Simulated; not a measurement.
# SiO2 (P3_121):H_O (+1), local modes and isotope shifts

Aim: the vibrational modes that H_O brings to SiO2 (P3_121) at charge +1. Model: a cell of 72 host atoms with 1 O taken out and 1 H put in, relaxed beforehand.

Program: an electronic-structure code. Level of theory: plane-wave PAW DFT, PBE; finite-displacement force constants among the atoms nearest to a defect, the others at rest; PAW set soft_1. Results are calculated unless marked as measured.

## Step 1: The structure

The cell holds 72 atoms: 24 Si, 47 O and 1 H. Its edges and angles: a = 10.042 Å, b = 10.042 Å, c = 11.019 Å, α = 90.0°, β = 90.0°, γ = 120.0°. It derives from SiO2 (space group P3_121). Nearest the centre at fractional (0.293, 0.421, 0.564): H14 at 0.19 Å, Si30 at 1.69 Å, Si10 at 1.72 Å, O34 at 2.44 Å, O4 at 2.55 Å, O9 at 2.57 Å, O15 at 2.61 Å, O35 at 2.62 Å. The cell carries charge +1.

The cell's shortest repeat is 10.0 Å.

## Step 2: Vibrational modes, charge +1

Forces under small displacements give the force constants. A mode that lives on the defect needs only the atoms around it, at up to six displacements each.

The 9 atoms nearest to the defect's light atom are displaced in turn, the others stay at rest.

phon.qp1/input.yaml reads:

```yaml
crystal:
  lattice:
    - [10.04161212, 0.0, 0.0]
    - [-5.02080606, 8.69629119, 0.0]
    - [0.0, 0.0, 11.01850023]
  atoms:
    - { symbol: Si, position: [0.26237105397, 0.26178024328, 0.00136750336] }
    - { symbol: Si, position: [-0.0050066708, 0.24383866698, 0.33309831269] }
[... 1 atom line left out ...]
    - { symbol: O, position: [0.12186202419, 0.21867523261, 0.40893626] }
[... 1 atom line left out ...]
    - { symbol: O, position: [0.08153654455, 0.37538194549, 0.23111279061] }
[... 2 atom lines left out ...]
    - { symbol: O, position: [0.41955896308, 0.30342825281, 0.43261608762] }
    - { symbol: Si, position: [0.25878806386, 0.25086446502, 0.49846111288] }
    - { symbol: Si, position: [-0.00153475173, 0.23350044522, 0.83499145915] }
    - { symbol: Si, position: [0.2397338948, -0.00477025349, 0.67201307539] }
    - { symbol: O, position: [0.12963538977, 0.20747577926, 0.89701532426] }
    - { symbol: H, position: [0.29062185031, 0.40555873396, 0.57592363613] }
    - { symbol: O, position: [0.07997255687, 0.36286663178, 0.72512349921] }
    - { symbol: O, position: [0.21296906488, 0.12631296604, 0.60377556844] }
    - { symbol: O, position: [0.37572543035, 0.07934011351, 0.77105238572] }
    - { symbol: O, position: [0.42111444225, 0.29194188961, 0.93802788027] }
[... 2 atom lines left out ...]
    - { symbol: Si, position: [0.2405015323, 0.50239371621, 0.16644194603] }
    - { symbol: O, position: [0.12860964321, 0.70814407568, 0.39490896971] }
[... 3 atom lines left out ...]
    - { symbol: O, position: [0.37369712664, 0.58170024997, 0.27000695082] }
    - { symbol: O, position: [0.42567326205, 0.80132839857, 0.4312571819] }
    - { symbol: Si, position: [0.26442931134, 0.76116547496, 0.49405274274] }
[... 1 atom line left out ...]
    - { symbol: Si, position: [0.23670185114, 0.50045456105, 0.67339048712] }
[... 3 atom lines left out ...]
    - { symbol: O, position: [0.21333937755, 0.61233971509, 0.58527989007] }
    - { symbol: O, position: [0.37674341879, 0.5769667548, 0.76697404567] }
[... 2 atom lines left out ...]
    - { symbol: Si, position: [0.49787495792, 0.23972679949, 0.33173283451] }
[... 6 atom lines left out ...]
    - { symbol: O, position: [0.91338301349, 0.29888744566, 0.43190939716] }
    - { symbol: Si, position: [0.75668951241, 0.26335448076, 0.50191453561] }
    - { symbol: Si, position: [0.50185128841, 0.24008887372, 0.8348204008] }
[... 3 atom lines left out ...]
    - { symbol: O, position: [0.57594597817, 0.37464928884, 0.73169400691] }
[... 1 atom line left out ...]
    - { symbol: O, position: [0.86977812064, 0.07599016661, 0.77150707755] }
[... 2 atom lines left out ...]
    - { symbol: Si, position: [0.5040338763, 0.7426745493, 0.3301164717] }
[... 1 atom line left out ...]
    - { symbol: O, position: [0.62878555839, 0.70973655628, 0.39735830894] }
[... 5 atom lines left out ...]
    - { symbol: Si, position: [0.76296222331, 0.7640626771, 0.50000309418] }
    - { symbol: Si, position: [0.50441517143, 0.7404274781, 0.83326661328] }
    - { symbol: Si, position: [0.7358642511, 0.50262598483, 0.66820792995] }
    - { symbol: O, position: [0.63072080979, 0.70864433038, 0.89736498316] }
[... 1 atom line left out ...]
    - { symbol: O, position: [0.57856101581, 0.86960871544, 0.7273595519] }
    - { symbol: O, position: [0.7042827147, 0.63009285373, 0.60355781875] }
[... 1 atom line left out ...]
    - { symbol: O, position: [0.92226475806, 0.7914675217, 0.94065714869] }
  host:
    repeats: [2, 2, 2]
    atoms:
      - { symbol: Si, position: [0.52352922, 0.52352922, 0.0] }
      - { symbol: Si, position: [0.0, 0.47647078, 0.66666667] }
      # ... 7 more atoms of the perfect host
total_charge: 1
basis:
  ecutwfc: 420
  xc_grid: 2
hamiltonian:
  xc: pbe
  pseudopotentials: { kind: paw, paw: { folder: soft_1 } }
kpoints:
  mp_grid: { grid: [1, 1, 1] }
scf:
  occupations: { method: fermi_dirac, width: 0.01 }
  max_iter: 100
output: {}
checkpoint:
  read: "../qp1.relax_smeared.run"
  write: "../phon.qp1.run"
  compress: false
  write_wavefunctions: false
  write_every: 100000
phonons:
  supercell: [1, 1, 1]
  displaced_sites: [3, 8, 9, 13, 14, 15, 29, 33, 34]
```

Command:

```
> dft run input.yaml --threads 4 --pin off --max-ram 7536MiB --backend cpu --events-out ev --progress --plain --runs-dir out
```

Numbers of over 12 decimals in the logs are rounded to 6 here.

Output:

```text
[... repeated set-up lines and file paths are left out, and long positions are rounded to six places ...]
Engine: dft, aarch64-unknown-linux-gnu
Pseudopotentials: kind: paw
Pseudopotential: Si, paw, valence charge 4, recommended cutoff 420 eV (normal), soft_1/Si.paw
Pseudopotential: O, paw, valence charge 6, recommended cutoff 420 eV (normal), soft_1/O.paw
Pseudopotential: H, paw, valence charge 1, recommended cutoff 420 eV (normal), soft_1/H.paw
Functional definition: PBE
  parameter kappa = 0.804
  parameter beta = 0.066725
  exchange = pbe_x(kappa = kappa, mu = beta*pi^2/3)
  correlation = pbe_c(beta = beta)
Crystal: 72 atoms, lattice volume = 962.188 Å³
Basis set: ecut = 420 eV, 18793 PW (Γ), exchange–correlation on 144×144×150 points (8 copies of the dense FFT grid, shifted against one another)
Bands: 261, of which v1, the nominal top of the filled ones, is band 189 counted from 1 (188 counted from 0)
Symmetry: 1 space group operations
k-points: 1
Non-local potential: Si, projectors of the file, l = 0: 2, l = 1: 2, l = 2: 1
Non-local potential: O, projectors of the file, l = 0: 2, l = 1: 2, l = 2: 1
Non-local potential: H, projectors of the file, l = 0: 2, l = 1: 1
PAW form: soft (Blöchl's): semilocal exchange-correlation on the pseudo side does not see the compensation charge
PAW one-centre angular grid: Si, 110 points (default); XC on 64 Gauss nodes
PAW one-centre angular grid: O, 110 points (default); XC on 64 Gauss nodes
PAW one-centre angular grid: H, 110 points (default); XC on 64 Gauss nodes
Initial density: read from a saved state, or passed on in memory by an earlier SCF of this step, an earlier step, the calling program or the single point that the run made first
Stability of the state it starts from, as read at its close in the unpolarized treatment: not read negative (Ritz values of 1 − χ₀K, real part plus size of imaginary part, from 1.0 to 1.3, by its mixing steps under no symmetry)
Initial wavefunctions: those read from a saved state, or passed on in memory by an earlier step or the calling program
Functional: x = pbe(κ = 0.804, μ = 0.219515), c = pbe(β = 0.066725)
iter 1 solved again at ethr=7.52e-12 eV; its pass at ethr=3.10e-3 eV (dr2=2.84e-8 eV) is discarded
SCF iter   1: F=—  HF=-42028.301638 eV  |F-HF|=—  |Δ(HF+E_count)|=         —  Δρ=1.85e-6  dr2=2.82e-8  ethr=7.52e-12  ⟨swp⟩=3.0  Hψ=730  notcnv=0
preconditioner: auto → Resta (q_TF=auto, 2.335 Å⁻¹)  ε∞=3.0  [insulator: Δε(μ)=4.337 eV  Ē_g=16.504 eV  σ=0.010 eV  W_gap=1.00  n_scr=212 (ndim 8)  ℏωp=23.3 eV  f_vac=0.149  D(μ)=0.00/eV (n_scr^D=0)  ε∞_Penn≈3.0]
SCF iter   2: F=—  HF=-42028.301638 eV  |F-HF|=—  |Δ(HF+E_count)|=  1.24e-10  Δρ=6.26e-7  dr2=4.73e-9  ethr=7.47e-12  ⟨swp⟩=2.0  Hψ=402  notcnv=0
SCF iter   3: F=—  HF=-42028.301638 eV  |F-HF|=—  |Δ(HF+E_count)|=   2.36e-9  Δρ=3.50e-7  dr2=1.85e-9  ethr=1.25e-12  ⟨swp⟩=3.0  Hψ=404  notcnv=0
SCF iter   4: F=—  HF=-42028.301638 eV  |F-HF|=—  |Δ(HF+E_count)|=   2.07e-9  Δρ=9.44e-8  dr2=6.70e-11  ethr=1.00e-12  ⟨swp⟩=3.0  Hψ=498  notcnv=0
SCF iter   5: F=-42028.301638 eV  HF=-42028.301638 eV  |F-HF|=1.46e-11  |Δ(HF+E_count)|=  2.91e-11  Δρ=3.88e-8  dr2=1.01e-11  ethr=1.00e-12  ⟨swp⟩=4.0  Hψ=785  notcnv=0
SCF 1 converged in 5 iterations: F = -42028.301638 eV  dr2 = 1.01e-11
[...]
SCF 2 converged in 8 iterations: F = -42028.301590 eV  dr2 = 5.18e-12
[...]
SCF 3 converged in 6 iterations: F = -42028.301593 eV  dr2 = 1.59e-12
[...]
SCF 4 converged in 8 iterations: F = -42028.301532 eV  dr2 = 4.67e-12
[...]
SCF 5 converged in 5 iterations: F = -42028.301528 eV  dr2 = 3.71e-12
[...]
SCF 6 converged in 9 iterations: F = -42028.301564 eV  dr2 = 1.90e-12
[...]
SCF 7 converged in 6 iterations: F = -42028.301578 eV  dr2 = 1.25e-12
[...]
SCF 8 converged in 9 iterations: F = -42028.301507 eV  dr2 = 2.35e-12
[...]
SCF 9 converged in 5 iterations: F = -42028.301496 eV  dr2 = 4.11e-12
[...]
SCF 10 converged in 8 iterations: F = -42028.301618 eV  dr2 = 3.58e-12
[...]
SCF 11 converged in 6 iterations: F = -42028.301624 eV  dr2 = 2.71e-12
[...]
SCF 12 converged in 8 iterations: F = -42028.301568 eV  dr2 = 4.73e-12
[...]
SCF 13 converged in 6 iterations: F = -42028.301560 eV  dr2 = 1.45e-12
[...]
SCF 14 converged in 9 iterations: F = -42028.301597 eV  dr2 = 1.55e-12
[...]
SCF 51 converged in 5 iterations: F = -42028.301524 eV  dr2 = 3.57e-12
[...]
SCF 52 converged in 9 iterations: F = -42028.301604 eV  dr2 = 1.18e-12
[...]
SCF 53 converged in 6 iterations: F = -42028.301614 eV  dr2 = 1.94e-12
[...]
SCF 54 converged in 8 iterations: F = -42028.301573 eV  dr2 = 6.18e-12
[...]
SCF 55 converged in 6 iterations: F = -42028.301569 eV  dr2 = 1.93e-12
SCF converged after 5 iterations
Free energy (F): -42028.301638 eV
Harris-Foulkes:  -42028.301638 eV  (|F-HF|=1.46e-11)
Internal energy: -42028.301638 eV  (E = F + TS)
E sigma→0 (E₀):  -42028.301638 eV
Fermi energy:    4.119349 eV
--- Per-component energies (eV) ---
  E_band       = -1835.464929
  E_kinetic    = 9132.043760
  E_local      = -24047.598757  (includes V_loc(G=0)·N_el)
  E_nonlocal   = 2978.266477
  E_hartree    = 8857.260943
  E_xc         = -4742.260598
  E_vxc        = -5470.344150  (∫ρ·V_xc dr)
  E_paw        = -19978.492884  (= ΣΔE_a)
  E_vpaw       = -2142.392308  (= ΣTr[D̂ρ^β])
  E_aug_tail   = 0.038184  (compensation charges beyond the density's cutoff)
  E_ewald      = -14227.558763
  E_smearing   = -0.000000  (= −TS)
  E_closure    = -0.000000  (closes the sum)
  E_deformation_potential = 11.122422  (in the stress; not in F)
  Σ components = -42028.301638   (vs F -42028.301638, Δ=0.00e0)
--- Forces (eV/Å), atoms counted from 1 ---
  atom   1  Si    -0.00032777     0.00078520     0.00066981
  atom   2  Si    -0.00343999    -0.00030420    -0.00477953
  [... 1 atom left out ...]
  atom   4  O      0.00232770    -0.00117132     0.00173255
  [... 4 atoms left out ...]
  atom   9  O     -0.00178856    -0.00203463     0.00085451
  atom  10  Si    -0.00204026    -0.00526936    -0.00418875
  [... 3 atoms left out ...]
  atom  14  H      0.00546129     0.00120789     0.00125376
  atom  15  O     -0.00060030     0.00081114    -0.00264943
  atom  16  O     -0.00026763     0.00300306    -0.00178918
  [... 9 atoms left out ...]
  atom  26  O      0.00040859    -0.00048163     0.00137259
  [... 3 atoms left out ...]
  atom  30  Si    -0.00361021    -0.00274686     0.00369312
  [... 3 atoms left out ...]
  atom  34  O      0.00122419     0.00238664     0.00117609
  atom  35  O     -0.00182645     0.00349368    -0.00286983
  [... 37 atoms left out ...]
  max |Σ_I F_I| component: 1.32e-6 eV/Å
--- Band table (eV) ---
  k-point 0: bands = ["-17.3710", "-17.1668", "-16.9583", "-16.9017", [... 253 left out ...] "13.4192", "13.4836", "13.5323", "13.5615"]
--- Phonons: 54 displaced members + reference (amplitude 0.0025 Å, Σ member SCF iterations 385) ---
  symmetry images taken by strict's conditions (phonons.symmetry_images: auto; settled by no image being taken that strict refuses)
  force constants formed among 9 of 72 sites (O 3, O 8, Si 9, H 13, O 14, O 15, Si 29, O 33, O 34); the other 63 at rest. The modes move the named sites alone.
  the frequencies, the zero-point energy and the sums are of the block with the acoustic sum rule laid on its rows. Row sums over every site: 3.1e-4 eV/Å² at the most
  transpose residual: 3.3e-4 eV/Å²
  largest component of a force at the reference: 5.5e-3 eV/Å on a named site, 4.8e-3 eV/Å on a site at rest
  frequencies among the named sites at Γ of the cell (cm⁻¹): 190.15 198.03 204.88 208.88 216.22 229.64 238.71 266.40 333.02 339.95 346.63 395.33 397.50 460.32 509.27 521.45 550.43 564.95 824.29 945.50 996.66 1065.89 1098.45 1105.16 1128.48 1133.78 1720.99
  unstable modes among the named sites: 0
  frequencies as built, with no sum rule (cm⁻¹): 190.15 198.03 204.88 208.88 216.22 229.64 238.71 266.40 333.02 339.95 346.63 395.33 397.50 460.32 509.27 521.45 550.43 564.95 824.26 945.48 996.65 1065.89 1098.45 1105.16 1128.48 1133.78 1720.99
  zero-point energy: 1.003710 eV/cell   skipped modes (ω ≤ 0): 0
  not written: the harmonic force-constant file, the file of eigenvectors (these modes' are written with the force constants), the density of states and the dispersion, which are of every site
```

The job ended after 5.3 min (4 threads of Arm Neoverse V1, shared host; peak memory 1.2 GiB).

The column dr2 measures how far the density is from self-consistency, as an energy; F and HF (Harris–Foulkes) agree once it is small.

Frequencies (cm⁻¹): 190, 198, 205, 209, 216, 230, 239, 266, 333, 340, 347, 395, 398, 460, 509, 521, 550, 565, 824, 945, 997, 1066, 1098, 1105, 1128, 1134, 1721.

The highest modes, neighbours within 0.3 cm⁻¹ together, with the atoms that hold the largest share of the mass-weighted motion:

```tsv
mode (cm⁻¹)	modes	mostly on	share
1721	1	H14	0.97
1134	1	O4	0.66
1128	1	O34	0.59
1105	1	3 O atoms	0.67
1098	1	5 O atoms	0.72
1066	1	5 O atoms	0.86
997	1	6 O atoms	0.92
945	1	H14	0.91
824	1	H14	0.92
565	1	Si30 and 4 O	0.90
550	1	Si10 and 4 O	0.90
521	1	Si10	0.43
```

Displacements in the mode at 1721 cm⁻¹, the longest set to 1:

```tsv
atom	x	y	z
H14	0.44	-0.69	-0.58
```

The same force constants with one atom's mass changed (harmonic; one of equivalent atoms and modes; a selection: the three modes with most weight on each atom were tried, and rows pass where the shift fits the atom's share). 0.113 u is the muon, whose zero-point motion makes the harmonic value poor.

```tsv
atom	mass (u)	new mass (u)	mode (cm⁻¹)	with the new mass (cm⁻¹)	old over new
H14	1.008	0.113	1721	5075	0.339
H14	1.008	0.113	946	2763	0.342
H14	1.008	2.014	1721	1251	1.375
H14	1.008	2.014	946	699	1.353
H14	1.008	2.014	824	622	1.326
H14	1.008	3.016	946	615	1.538
Si30	28.085	29.974	565	559	1.010
Si10	28.085	29.974	550	544	1.012
Si10	28.085	29.974	521	514	1.013
Si30	28.085	29.974	509	501	1.016
Si10	28.085	29.974	460	455	1.013
Si30	28.085	29.974	190	188	1.012
```

## Step 3: What came out

- atoms displaced: 9
- highest modes: 1721, 1134, 1128, 1105 cm⁻¹
- highest mode lies on: H14, share 0.97

**Reading.** The highest mode among the displaced atoms lies at 1721 cm⁻¹, with a share of 0.97 on H14. More than 3 % above the host's highest zone-centre mode (1201 cm⁻¹, from a linear-response run of the host's unit cell, which may be at another functional or a lower cutoff, so it is good to some per cent) lie 1721 cm⁻¹ (H14). A mode above the host's spectrum can't spread into the crystal, and holding atoms can only lower the highest mode, so that one is local unless the host has higher modes off the zone centre. In the relaxed cell the nearest neighbours of H14 are Si10 at 1.66 Å, Si30 at 1.69 Å and O16 at 2.53 Å. Deuterium moves the 1721 cm⁻¹ mode to 1251 cm⁻¹, a ratio of 1.375 against √2 = 1.414 for a hydrogen on a fixed wall. These values are harmonic: anharmonicity lowers a free stretch of hydrogen by some per cent, and for hydrogen in a short hydrogen bond or a bridge it is much larger. Limits: harmonic modes at zero temperature, the far atoms held, one cell of 72 atoms sampled at the zone centre, and PBE's own bond lengths, which move frequencies by a few per cent.

[Logs are printed without paths, hosts, clocks, repeated set-up lines and the standing remarks that a program may print on its own settings, such as how far it seeks lower states.]

[Hosts, paths, dates, database ids (printed as entryN), source tags and the programs' standing remarks are cut or masked in the printed files.]

[For some hosts the program warned that the k-mesh of the response run may be too coarse for force constants and the static dielectric constant; such warnings are not shown here.]
